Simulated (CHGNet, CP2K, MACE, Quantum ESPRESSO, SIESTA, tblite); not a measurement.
# Pressure against volume in I-4 (COD entry) Al2CdS4, size series (56 atoms), CHGNet r2SCAN

The cell holds 56 atoms: 16 Al, 8 Cd and 32 S. Cell: a = 11.128 Å, b = 11.128 Å, c = 10.320 Å, α = 90.0°, β = 90.0°, γ = 90.0°. It derives from Al2CdS4 (I-4 (measured, COD)), repeated 2×2×1. I-4 (COD entry) Al2CdS4 (cell 5.564, 5.564, 10.32, 90, 90, 90), 2 x 2 x 1 conventional cells; every coordinate displaced by a Gaussian of 0.08 Å. Then the atoms were relaxed with MACE MP-0b3 medium in the fixed cell.

Calculated with CHGNet r2SCAN: CHGNet r2SCAN, trained on r2SCAN plane-wave data, no dispersion term. The unchanged cell has V0 = 22.821 Å³ an atom and P0 = -0.541 GPa. It is scaled evenly, with fractional positions held.

| volume (Å³/atom) | pressure (GPa) |
| --- | --- |
| 21.451 | 3.237 |
| 22.136 | 0.8904 |
| 23.505 | -1.958 |
| 24.190 | ? |

Task: Fit a second-order expansion in ln V to the rows given and extrapolate to the withheld row.

Worked fit:

To second order in u = ln(V/V0), P = P0 − B u + ½ B B′ u², with B the bulk modulus at V0 and B′ its pressure derivative. So v = (P − P0)/u is a line in u, with intercept −B and slope ½ B B′.

```
         u   v (GPa)
-0.0618754  -61.0598
-0.0304592  -46.9809
 0.0295588  -47.9417
```

With n = 3: mean u = -0.0209253, mean v = -51.9941, Σ(u − ū)² = 0.0043165, Σ(u − ū)(v − v̄) = 0.52803. Slope b = 0.52803 / 0.0043165 = 122.33; intercept a = v̄ − b ū = -49.434.

So B = 49.4 GPa and B′ = 2b/B = 4.9. At the withheld volume u = 0.05827, v = a + b u = -42.31 GPa, and P = P0 + u v.

Prediction at 24.190: -3.006 GPa. The run gave -3.059 GPa, so the fit is high by 0.054 GPa (1.8 % of the value).

B′ = 4.9 rests on three points. Among the rows given, the largest miss of the fit is at 21.451, by 0.25 GPa (4.0 % of the range of the table).

Limits: Static cells at zero temperature, with the cell shape held.

Wall times in the study that this comes from, which may hold more runs than are used here (Al2CdS4, 56 atoms), on shared hosts:

| program | run | hardware | runs | wall time |
| --- | --- | --- | --- | --- |
| MACE | relaxation | 4 threads of Arm Neoverse V2 | 1 | 20 s |

[Logs are printed without paths, hosts, clocks, repeated set-up lines and the standing remarks that a program may print on its own settings, such as how far it seeks lower states.]

[Hosts, paths, dates, database ids (printed as entryN), source tags and the programs' standing remarks are cut or masked in the printed files.]

[This study's Quantum ESPRESSO runs used version 7.5.]
